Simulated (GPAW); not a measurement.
## Core-hole calculation of the S K edge in TaS2 (R-3m)

Aim: the near-edge shape at the S K edge of TaS2 (R-3m), and what the core hole does to it.

Main program and level: GPAW 26.7.0; X-ray absorption from dipole matrix elements to empty bands, plane-wave PAW LDA, without spin-orbit coupling.

The database entry behind the starting cell has ideal inner coordinates that were not refined, so it need not match the best structure at ambient conditions.

## (1) The structure

It takes space group R-3m (No. 166, trigonal). The conventional cell has a = 3.320 Å, b = 3.320 Å, c = 18.290 Å, α = 90.00°, β = 90.00°, γ = 120.00°. Ta has 6 S at 2.45 Å nearest. Nearest to S lie 3 Ta at 2.45 Å. Farther neighbours and most contacts between anions are not listed.

## (2) The field without a hole

A plain self-consistent run shows whether there is a gap, which decides the set-up of the core-hole run.

scf.py

```python
import numpy as np
from ase import Atoms
from ase.parallel import parprint, paropen
from gpaw import GPAW, PW, FermiDirac, Mixer, MixerDif, setup_paths
from gpaw.test import gen
setup_paths.insert(0, '.')
gen('S', name='nch1s', xcname='LDA', corehole=(1, 0, 0), write_xml=True)
from gpaw.mpi import world
world.barrier()

atoms = Atoms('TaS2',
    cell=[[1.66, 0.95840145, 6.09666667],
     [-1.66, 0.95840145, 6.09666667],
     [0, -1.91680289, 6.09666667]],
    scaled_positions=[[0, 0, 0],
     [0.75, 0.75, 0.75],
     [0.25, 0.25, 0.25]],
    pbc=True)
atoms.calc = calc = GPAW(legacy_gpaw=True, mode=PW(430, force_complex_dtype=True), xc='LDA', setups={1: 'nch1s'},
    kpts={'size': (9, 9, 9), 'gamma': True}, occupations=FermiDirac(0.05),
    charge=0, mixer=Mixer(0.1, 5, 50), maxiter=150,
    convergence={'density': 0.0001, 'eigenstates': 1e-6}, txt='scf.txt')
energy = atoms.get_potential_energy() + calc.get_reference_energy()
ef = calc.get_fermi_level()
out = dict(energy=energy, fermi=ef, forces=atoms.get_forces().tolist())
parprint(f'all-electron energy {energy:.4f} eV, Fermi level {ef:.4f} eV')
ev = np.array([[calc.get_eigenvalues(k, s) for k in range(len(calc.get_ibz_k_points()))] for s in range(calc.get_number_of_spins())])
out['homo'], out['lumo'], out['counts'] = ev[ev < ef].max(), ev[ev > ef].min(), sorted(set((ev < ef).sum((0, 2)).tolist()))
out['filled'] = (ev[:, 0] < ef).sum(1).tolist()
import json
with paropen('out.json', 'w') as f:
    json.dump(out, f)
```

Launch:

```console
$ OMP_NUM_THREADS=1 mpirun -n 4 gpaw python scf.py
```

Numbers of over 12 decimals in the logs are rounded to 6 here.

What it wrote:

```text
Input parameters:
  convergence: {density: 0.0001,
                eigenstates: 1e-06}
  kpts: {gamma: True,
         size: (9, 9, 9)}
  maxiter: 150
  mixer: {backend: pulay,
          beta: 0.1,
          method: separate,
          nmaxold: 5,
          weight: 50}
  mode: {ecut: 430.0,
         force_complex_dtype: True,
         name: pw}
  occupations: {fixmagmom: False,
                name: fermi-dirac,
                width: 0.05}
  setups: {1: nch1s}

Initialize ...

[... PAW data sets ...]

Reference energy: -445571.487469  # eV

Spin-paired calculation

[... convergence settings ...]
Symmetries present (total): 2
  [... symmetry matrices ...]

729 k-points: 9 x 9 x 9 Monkhorst-Pack grid
205 k-points in the irreducible part of the Brillouin zone
       k-points in crystal coordinates                weights
   0:     0.00000000    0.00000000    0.00000000          1/729
   1:     0.00000000    0.00000000    0.11111111          2/729
   2:     0.00000000    0.00000000    0.22222222          2/729
   3:     0.00000000    0.00000000    0.33333333          2/729
   4:     0.00000000    0.00000000    0.44444444          2/729
   5:     0.11111111   -0.11111111    0.00000000          2/729
   6:     0.11111111   -0.11111111    0.11111111          4/729
   7:     0.11111111   -0.11111111    0.22222222          4/729
   8:     0.11111111   -0.11111111    0.33333333          4/729
   9:     0.11111111   -0.11111111    0.44444444          4/729
          ...
 204:     0.44444444    0.44444444    0.44444444          2/729

Wave functions: Plane wave expansion
  Cutoff energy: 430.000 eV
  Number of coefficients (min, max): 1164, 1206
  Pulay-stress correction: 0.000000 eV/Ang^3 (de/decut=0.000000)
  Using FFTW library
  Wavefunction extrapolation:
    Improved wavefunction reuse through dual PAW basis

Occupation numbers: Fermi-Dirac:
  width: 0.0500  # eV

Eigensolver
   Davidson(niter=2)

Densities:
  Coarse grid: 32*32*32 grid
  Fine grid: 64*64*64 grid
  Total Charge: 0.000000

Density mixing:
  Method: separate
  Backend: pulay
  Linear mixing parameter: 0.1
  old densities: 5
  Width of damping distribution: 1.1
  Damping of long wavelength oscillations: 50

[... Hamiltonian set-up ...]
Number of atoms: 3
Number of atomic orbitals: 21
Number of bands in calculation: 19
Number of valence electrons: 25
Bands to converge: occupied

... initialized

Initializing position-dependent things.

Density initialized from atomic densities
Creating initial wave functions:
  19 bands from LCAO basis set

       S

       S

       Ta

Atomic positions and initial magnetic moments

Positions:
   0 Ta     0.000000    0.000000    0.000000    ( 0.0000,  0.0000,  0.0000)
   1 S     -0.000000    0.000000   13.717500    ( 0.0000,  0.0000,  0.0000)
   2 S      0.000000    0.000000    4.572500    ( 0.0000,  0.0000,  0.0000)

Unit cell:
           periodic     x           y           z      points  spacing
  1. axis:    yes    1.660000    0.958401    6.096667    32     0.0888
  2. axis:    yes   -1.660000    0.958401    6.096667    32     0.0888
  3. axis:    yes    0.000000   -1.916803    6.096667    32     0.0888

  Lengths:   6.390890   6.390890   6.390890
  Angles:   30.109831  30.109831  30.109831

Effective grid spacing dv^(1/3) = 0.1211

iter:   1   -24.023079
iter:   2   -23.903053   -0.84  -1.19
iter:   3   -23.640826   -1.71  -1.25
iter:   4   -23.578354   -2.12  -1.44
iter:   5   -23.612394   -1.72  -1.60
iter:   6   -23.566756   -2.57  -1.86
iter:   7   -23.566092   -3.59  -2.40
iter:   8   -23.569355c  -2.62  -2.49
iter:   9   -23.563375c  -3.17  -2.29
iter:  10   -23.563553c  -4.04  -3.01
iter:  11   -23.563280c  -4.54  -2.93
iter:  12   -23.563276c  -5.96  -3.56
iter:  13   -23.563276c  -6.29c -3.82
iter:  14   -23.563274c  -6.57c -3.89
iter:  15   -23.563274c  -7.91c -4.81c

Converged after 15 iterations.

Dipole moment: (-0.000000, -0.000000, 0.000000) |e|*Ang

Energy contributions relative to reference atoms: (reference = -445571.487469)

Kinetic:        +20.653360
Potential:      -22.107629
External:        +0.000000
XC:             -21.898503
Entropy (-ST):   -0.011585
Local:           -0.204710
SIC:             +0.000000
--------------------------
Free energy:    -23.569066
Extrapolated:   -23.563274

Showing only first 2 kpts
 Kpt  Band  Eigenvalues  Occupancy
  0    10      6.90393    1.99978
  0    11      6.90393    1.99978
  0    12      7.44550    0.30051
  0    13      7.53842    0.05367

  1    10      6.09417    2.00000
  1    11      6.21075    2.00000
  1    12      7.38707    0.72522
  1    13      8.11623    0.00000

Fermi level: 7.35887

No gap
No difference between direct/indirect transitions

Forces in eV/Ang:
  0 Ta    0.00000   -0.00000   -0.00000
  1 S     0.00000    0.00000    0.01183
  2 S     0.00000   -0.00000   -0.01183
Scalar-relativistic atomic LDA calculation for S (Sulfur, Z=16)
Core hole in 1s state (1s occupation: 2.0)
450 radial gridpoints.
|------------------------------------------------|
|------------------------------------------------|
[... the atom generator's iteration count ...]

Energy contributions:
-------------------------
Kinetic:     +398.923399
XC:           -24.210329
Potential:   -772.509196
-------------------------
Total:       -397.796126

state      eigenvalue         ekin         rmax
-----------------------------------------------
1s^2.0 :   -88.078630   121.519046        0.063
2s^2.0 :    -7.745453    18.438857        0.389
2p^6.0 :    -5.751715    17.606302        0.325
3s^2.0 :    -0.634959     2.788351        1.406
3p^4.0 :    -0.261139     1.948270        1.598
-----------------------------------------------
(units: Bohr and Hartree)

Generating PAW setup
Kinetic energy of the core from tauc = 386.637961197899
Cutoffs:
rc(s)=1.840
rc(p)=1.850
rc(d)=1.700
rc(vbar)=1.720
rc(comp)=1.430
rc(nct)=1.850

Kinetic energy of the core states: 385.553617
Charge: 0.0
Core electrons: 10.0
Valence electrons: 6.0
Pseudo-core charge: 0.059824
Shape function alpha=4.890
Pseudo-electron charge 6.430847
state    eigenvalue         norm
--------------------------------
3s(2) :    -0.634959     1.191395
*s    :     0.365041
3p(4) :    -0.261139     0.997058
*p    :     0.738861
*d    :     0.000000
--------------------------------

Diagonalizing with gridspacing h=0.050

state   all-electron     PAW
-------------------------------
3s:      -0.634959    -0.635587
3p:      -0.261139    -0.261554
*d:                    0.043150
*f:                    0.074695
-------------------------------
all-electron energy -445595.0507 eV, Fermi level 7.3589 eV
```

Elapsed: 28 s, on 4 MPI ranks of Intel Xeon 6975P-C (Granite Rapids), shared host; peak memory 0.24 GiB; 1.9 min of CPU time.

The mesh shows no gap, so the system is treated as a metal and the core electron is put at the Fermi level (neutral cell).

## (3) Spectrum without a core hole, S atom 2

Without a hole the spectrum is the empty density of states of the right symmetry on the absorber, weighted by matrix elements. It needs only the small cell and serves as the baseline. The data set with a hole of occupation 0 only carries the core orbital.

The absorber has 3 Ta at 2.45 Å (pyramidal, site symmetry 3m).

xas.py

```python
import numpy as np
from ase import Atoms
from ase.parallel import parprint, paropen
from gpaw import GPAW, PW, FermiDirac, Mixer, MixerDif, setup_paths
from gpaw.test import gen
setup_paths.insert(0, '.')
gen('S', name='nch1s', xcname='LDA', corehole=(1, 0, 0), write_xml=True)
from gpaw.mpi import world
world.barrier()

atoms = Atoms('TaS2',
    cell=[[1.66, 0.95840145, 6.09666667],
     [-1.66, 0.95840145, 6.09666667],
     [0, -1.91680289, 6.09666667]],
    scaled_positions=[[0, 0, 0],
     [0.75, 0.75, 0.75],
     [0.25, 0.25, 0.25]],
    pbc=True)
atoms.calc = calc = GPAW(legacy_gpaw=True, mode=PW(430, force_complex_dtype=True), xc='LDA', setups={1: 'nch1s'},
    kpts={'size': (12, 12, 12), 'gamma': True}, occupations=FermiDirac(0.1),
    charge=0, mixer=Mixer(0.1, 5, 50), maxiter=150,
    convergence={'density': 0.0001, 'eigenstates': 1e-6}, txt='scf.txt')
energy = atoms.get_potential_energy() + calc.get_reference_energy()
ef = calc.get_fermi_level()
out = dict(energy=energy, fermi=ef, forces=atoms.get_forces().tolist())
parprint(f'all-electron energy {energy:.4f} eV, Fermi level {ef:.4f} eV')
ev = np.array([[calc.get_eigenvalues(k, s) for k in range(len(calc.get_ibz_k_points()))] for s in range(calc.get_number_of_spins())])
out['homo'], out['lumo'], out['counts'] = ev[ev < ef].max(), ev[ev > ef].min(), sorted(set((ev < ef).sum((0, 2)).tolist()))
out['filled'] = (ev[:, 0] < ef).sum(1).tolist()

from ase.units import Ha
from gpaw.xas import dipole_matrix_elements
nb = int(calc.get_number_of_electrons() / 2) + 43
top = nb
nscf = calc.fixed_density(kpts={'size': (9, 9, 9), 'gamma': True},
    convergence={'eigenstates': 1.0}, txt='nscf.txt')
nscf.diagonalize_full_hamiltonian(nbands=nb)
cell = atoms.cell.array
ops = [cell.T @ U.T @ np.linalg.inv(cell.T) for U in nscf.wfs.kd.symmetry.op_scc]
E = np.arange(-25, 34, 0.1)
fwhm = np.interp(E, [4, 25], [0.9, 3.5])
Y, X, zero, highest = 0, 0, 1e9, 1e9
for spin in range(nscf.get_number_of_spins()):
    wfs = nscf.wfs
    mine = wfs.bd.get_slice()  # this rank's bands
    A = dipole_matrix_elements(wfs.setups[1])
    eps = np.zeros((wfs.kd.nibzkpts, nb))
    d = np.zeros((3, A.shape[1], wfs.kd.nibzkpts, nb), complex)
    for kpt in wfs.kpt_u:
        if kpt.s == spin and 1 in kpt.P_ani:
            eps[kpt.k, mine] = kpt.eps_n * Ha
            d[:, :, kpt.k, mine] = (kpt.weight * wfs.nspins / 2) ** 0.5 * np.inner(A, kpt.P_ani[1])
    world.sum(eps)
    world.sum(d)
    T = np.einsum('amkn,bmkn->abkn', d, d.conj()).real
    T = sum(np.einsum('ai,ijkn,bj->abkn', R, T, R) for R in ops) / len(ops)
    empty = eps > ef
    zero, highest = min(zero, eps[empty].min()), min(highest, eps[:, top - 1].min())
    lines = [(eps, T, empty)] if spin == 0 else lines + [(eps, T, empty)]
for eps, T, empty in lines:
    f = np.einsum('aakn->akn', T).reshape(3, -1)
    x = eps.ravel() - zero
    w = np.interp(x, E, fwhm) / 2.35482
    g = np.exp(-0.5 * ((E[:, None] - x) / w) ** 2) / (w * (2 * np.pi) ** 0.5)
    Y = Y + (f * empty.ravel()) @ g.T
    X = X + (f * ~empty.ravel()) @ g.T
out.update(E=E.round(2).tolist(), xas=Y.tolist(), xes=X.tolist(), zero=zero, valid=highest - zero, nk=len(eps), nb=nb)
for i in range(0, len(E), 10):
    parprint(f'{E[i]:7.2f}', *(f'{v:10.3e}' for v in Y[:, i]))
import json
with paropen('out.json', 'w') as f:
    json.dump(out, f)
```

Launch:

```console
$ OMP_NUM_THREADS=1 mpirun -n 4 gpaw python xas.py
```

What it wrote:

```text
Input parameters:
  convergence: {density: 0.0001,
                eigenstates: 1e-06}
  kpts: {gamma: True,
         size: (12, 12, 12)}
  maxiter: 150
  mixer: {backend: pulay,
          beta: 0.1,
          method: separate,
          nmaxold: 5,
          weight: 50}
  mode: {ecut: 430.0,
         force_complex_dtype: True,
         name: pw}
  occupations: {fixmagmom: False,
                name: fermi-dirac,
[...]
*p    :     0.738861
*d    :     0.000000
--------------------------------

Diagonalizing with gridspacing h=0.050

state   all-electron     PAW
-------------------------------
3s:      -0.634959    -0.635587
3p:      -0.261139    -0.261554
*d:                    0.043150
*f:                    0.074695
-------------------------------
all-electron energy -445595.0546 eV, Fermi level 7.4192 eV
[...]
32.00  2.496e-06  2.496e-06  2.973e-06
  33.00  2.596e-06  2.596e-06  3.580e-06
[key lines of the parts left out:]
Converged after 16 iterations.
Dipole moment: (-0.000000, -0.000000, 0.000000) |e|*Ang
Free energy:    -23.589845
Fermi level: 7.41924
```

The job ended after 3 min (4 MPI ranks; peak memory 0.5 GiB).

The S K spectrum, S atom 2, no core hole (energy from the lowest empty level; intensity scaled to a mean of 1 over the first 20 eV; polarised curves are means over the symmetry-equivalent atoms):

| E (eV) | isotropic | ε ⊥ c | ε ∥ c |
| --- | --- | --- | --- |
| -2.0 | 0.00 | 0.00 | 0.00 |
| -1.5 | 0.00 | 0.00 | 0.00 |
| -1.0 | 0.00 | 0.00 | 0.01 |
| -0.5 | 0.07 | 0.05 | 0.11 |
| 0.0 | 0.38 | 0.30 | 0.55 |
| 0.5 | 0.93 | 0.91 | 0.95 |
| 1.0 | 1.22 | 1.34 | 0.98 |
| 1.5 | 1.19 | 1.24 | 1.09 |
| 2.0 | 0.94 | 0.91 | 1.01 |
| 2.5 | 0.65 | 0.64 | 0.68 |
| 3.0 | 0.60 | 0.71 | 0.39 |
| 3.5 | 1.07 | 1.41 | 0.38 |
| 4.0 | 1.61 | 2.14 | 0.54 |
| 4.5 | 1.33 | 1.66 | 0.68 |
| 5.0 | 0.93 | 0.89 | 1.00 |
| 5.5 | 0.72 | 0.54 | 1.09 |
| 6.0 | 0.78 | 0.57 | 1.19 |
| 6.5 | 1.07 | 0.81 | 1.57 |
| 7.0 | 1.21 | 0.96 | 1.71 |
| 7.5 | 1.09 | 0.91 | 1.43 |
| 8.0 | 0.97 | 0.85 | 1.21 |
| 8.5 | 1.02 | 0.90 | 1.27 |
| 9.0 | 1.15 | 1.02 | 1.41 |
| 9.5 | 1.26 | 1.15 | 1.48 |
| 10.0 | 1.32 | 1.25 | 1.44 |
| 10.5 | 1.34 | 1.34 | 1.35 |
| 11.0 | 1.36 | 1.42 | 1.25 |
| 11.5 | 1.35 | 1.46 | 1.15 |
| 12.0 | 1.29 | 1.40 | 1.07 |
| 12.5 | 1.17 | 1.25 | 1.00 |
| 13.0 | 1.02 | 1.08 | 0.92 |
| 13.5 | 0.89 | 0.92 | 0.82 |
| 14.0 | 0.78 | 0.81 | 0.72 |
| 14.5 | 0.71 | 0.74 | 0.67 |
| 15.0 | 0.71 | 0.72 | 0.68 |
| 15.5 | 0.75 | 0.75 | 0.75 |
| 16.0 | 0.81 | 0.80 | 0.83 |
| 16.5 | 0.87 | 0.86 | 0.88 |
| 17.0 | 0.90 | 0.91 | 0.88 |
| 17.5 | 0.89 | 0.92 | 0.83 |
| 18.0 | 0.86 | 0.91 | 0.77 |
| 18.5 | 0.84 | 0.89 | 0.75 |
| 19.0 | 0.84 | 0.87 | 0.77 |
| 19.5 | 0.85 | 0.86 | 0.83 |
| 20.0 | 0.87 | 0.86 | 0.88 |
| 20.5 | 0.88 | 0.86 | 0.93 |
| 21.0 | 0.90 | 0.87 | 0.96 |
| 21.5 | 0.91 | 0.88 | 0.96 |
| 22.0 | 0.91 | 0.89 | 0.95 |
| 22.5 | 0.90 | 0.90 | 0.91 |
| 23.0 | 0.89 | 0.90 | 0.85 |
| 23.5 | 0.86 | 0.90 | 0.78 |
| 24.0 | 0.82 | 0.88 | 0.70 |
| 24.5 | 0.77 | 0.84 | 0.62 |
| 25.0 | 0.72 | 0.79 | 0.57 |
| 25.5 | 0.67 | 0.74 | 0.54 |
| 26.0 | 0.65 | 0.70 | 0.54 |
| 26.5 | 0.63 | 0.68 | 0.55 |
| 27.0 | 0.63 | 0.67 | 0.56 |
| 27.5 | 0.64 | 0.67 | 0.58 |
| 28.0 | 0.66 | 0.68 | 0.60 |
| 28.5 | 0.67 | 0.70 | 0.62 |
| 29.0 | 0.69 | 0.71 | 0.65 |
| 29.5 | 0.71 | 0.73 | 0.67 |
| 30.0 | 0.73 | 0.74 | 0.70 |
| 30.5 | 0.75 | 0.76 | 0.74 |
| 31.0 | 0.77 | 0.77 | 0.79 |
| 31.5 | 0.80 | 0.77 | 0.85 |
| 32.0 | 0.83 | 0.78 | 0.93 |

Main maxima below 24 eV (height): 1.1 eV (1.22), 4.1 eV (1.61), 7.0 eV (1.21), 11.2 eV (1.36), 17.1 eV (0.90) and 21.9 eV (0.91). A K edge sees empty p states; the first features are S p mixed into the empty d states of the Ta neighbours, and the broad ones above probably into the cations' higher empty bands.

The same matrix elements for filled bands give the S K emission of S atom 2 (ground-state approximation; energy from the lowest empty level, largest value 1):

| E (eV) | emission |
| --- | --- |
| -24.00 | 0.00 |
| -23.25 | 0.00 |
| -22.50 | 0.00 |
| -21.75 | 0.00 |
| -21.00 | 0.00 |
| -20.25 | 0.00 |
| -19.50 | 0.00 |
| -18.75 | 0.00 |
| -18.00 | 0.00 |
| -17.25 | 0.00 |
| -16.50 | 0.00 |
| -15.75 | 0.00 |
| -15.00 | 0.00 |
| -14.25 | 0.00 |
| -13.50 | 0.01 |
| -12.75 | 0.02 |
| -12.00 | 0.00 |
| -11.25 | 0.00 |
| -10.50 | 0.00 |
| -9.75 | 0.00 |
| -9.00 | 0.00 |
| -8.25 | 0.00 |
| -7.50 | 0.01 |
| -6.75 | 0.14 |
| -6.00 | 0.37 |
| -5.25 | 0.64 |
| -4.50 | 0.73 |
| -3.75 | 0.99 |
| -3.00 | 0.86 |
| -2.25 | 0.80 |
| -1.50 | 0.42 |
| -0.75 | 0.16 |
| 0.00 | 0.11 |
| 0.75 | 0.01 |
| 1.50 | 0.00 |
| 2.25 | 0.00 |
| 3.00 | 0.00 |

Emission maxima: -3.8 eV (1.00).

## (4) Reference energy of the supercell

The photon energy needs a difference of total energies, so the cell and mesh of the coming hole run are first run without a hole.

Changes to scf.py since step 2:

```diff
@@ -10,12 +10,18 @@
 
-atoms = Atoms('TaS2',
-    cell=[[1.66, 0.95840145, 6.09666667],
-     [-1.66, 0.95840145, 6.09666667],
-     [0, -1.91680289, 6.09666667]],
+atoms = Atoms('Ta3S6',
+    cell=[[-4.98, -2.87520434, 0],
+     [4.98, -2.87520434, 0],
+     [1.66, 0.95840145, 6.09666667]],
     scaled_positions=[[0, 0, 0],
-     [0.75, 0.75, 0.75],
-     [0.25, 0.25, 0.25]],
+     [0.66666667, 0.33333333, 0],
+     [0.33333333, 0.66666667, 0],
+     [0.75, 0, 0.25],
+     [0.41666667, 0.33333333, 0.25],
+     [0.08333333, 0.66666667, 0.25],
+     [0.25, 0, 0.75],
+     [0.91666667, 0.33333333, 0.75],
+     [0.58333333, 0.66666667, 0.75]],
     pbc=True)
-atoms.calc = calc = GPAW(legacy_gpaw=True, mode=PW(430, force_complex_dtype=True), xc='LDA', setups={1: 'nch1s'},
-    kpts={'size': (9, 9, 9), 'gamma': True}, occupations=FermiDirac(0.05),
+atoms.calc = calc = GPAW(legacy_gpaw=True, mode=PW(430, force_complex_dtype=True), xc='LDA', setups={3: 'nch1s'},
+    kpts={'size': (4, 4, 4), 'gamma': True}, occupations=FermiDirac(0.1),
     charge=0, mixer=Mixer(0.1, 5, 50), maxiter=150,
```

Launch:

```console
$ OMP_NUM_THREADS=1 mpirun -n 4 gpaw python scf.py
```

What it wrote:

```text
Input parameters:
  convergence: {density: 0.0001,
                eigenstates: 1e-06}
  kpts: {gamma: True,
         size: (4, 4, 4)}
  maxiter: 150
  mixer: {backend: pulay,
          beta: 0.1,
          method: separate,
          nmaxold: 5,
          weight: 50}
  mode: {ecut: 430.0,
         force_complex_dtype: True,
         name: pw}
  occupations: {fixmagmom: False,
                name: fermi-dirac,
[...]
3s(2) :    -0.634959     1.191395
*s    :     0.365041
3p(4) :    -0.261139     0.997058
*p    :     0.738861
*d    :     0.000000
--------------------------------

Diagonalizing with gridspacing h=0.050

state   all-electron     PAW
-------------------------------
3s:      -0.634959    -0.635587
3p:      -0.261139    -0.261554
*d:                    0.043150
*f:                    0.074695
-------------------------------
all-electron energy -1336785.2154 eV, Fermi level 7.4056 eV
[key lines of the parts left out:]
Converged after 17 iterations.
Dipole moment: (-0.000000, -0.000000, -0.000000) |e|*Ang
Free energy:    -70.805003
Fermi level: 7.40559
```

Run time: 22 s. Hardware: 4 MPI ranks; peak memory 0.26 GiB.

Reference energy: -1336785.215 eV with the cores included.

(Part 1 of 3 ends here.)

[Banner, clock and machine lines of the logs are left out without a mark of their own.]

[Logs are printed without paths, hosts, clocks, repeated set-up lines and the standing remarks that a program may print on its own settings, such as how far it seeks lower states.]

[Hosts, paths, dates, database ids (printed as entryN), source tags and the programs' standing remarks are cut or masked in the printed files.]

[Lists of maxima count a maximum above −3 eV only where it reaches 4 % of the highest in the window and stands out from its surroundings by 2 % of it (1.5 % where it reaches 55 %); shoulders and weaker maxima are passed over, and of the rest the first, up to two pre-edge ones and the few strongest are named.]
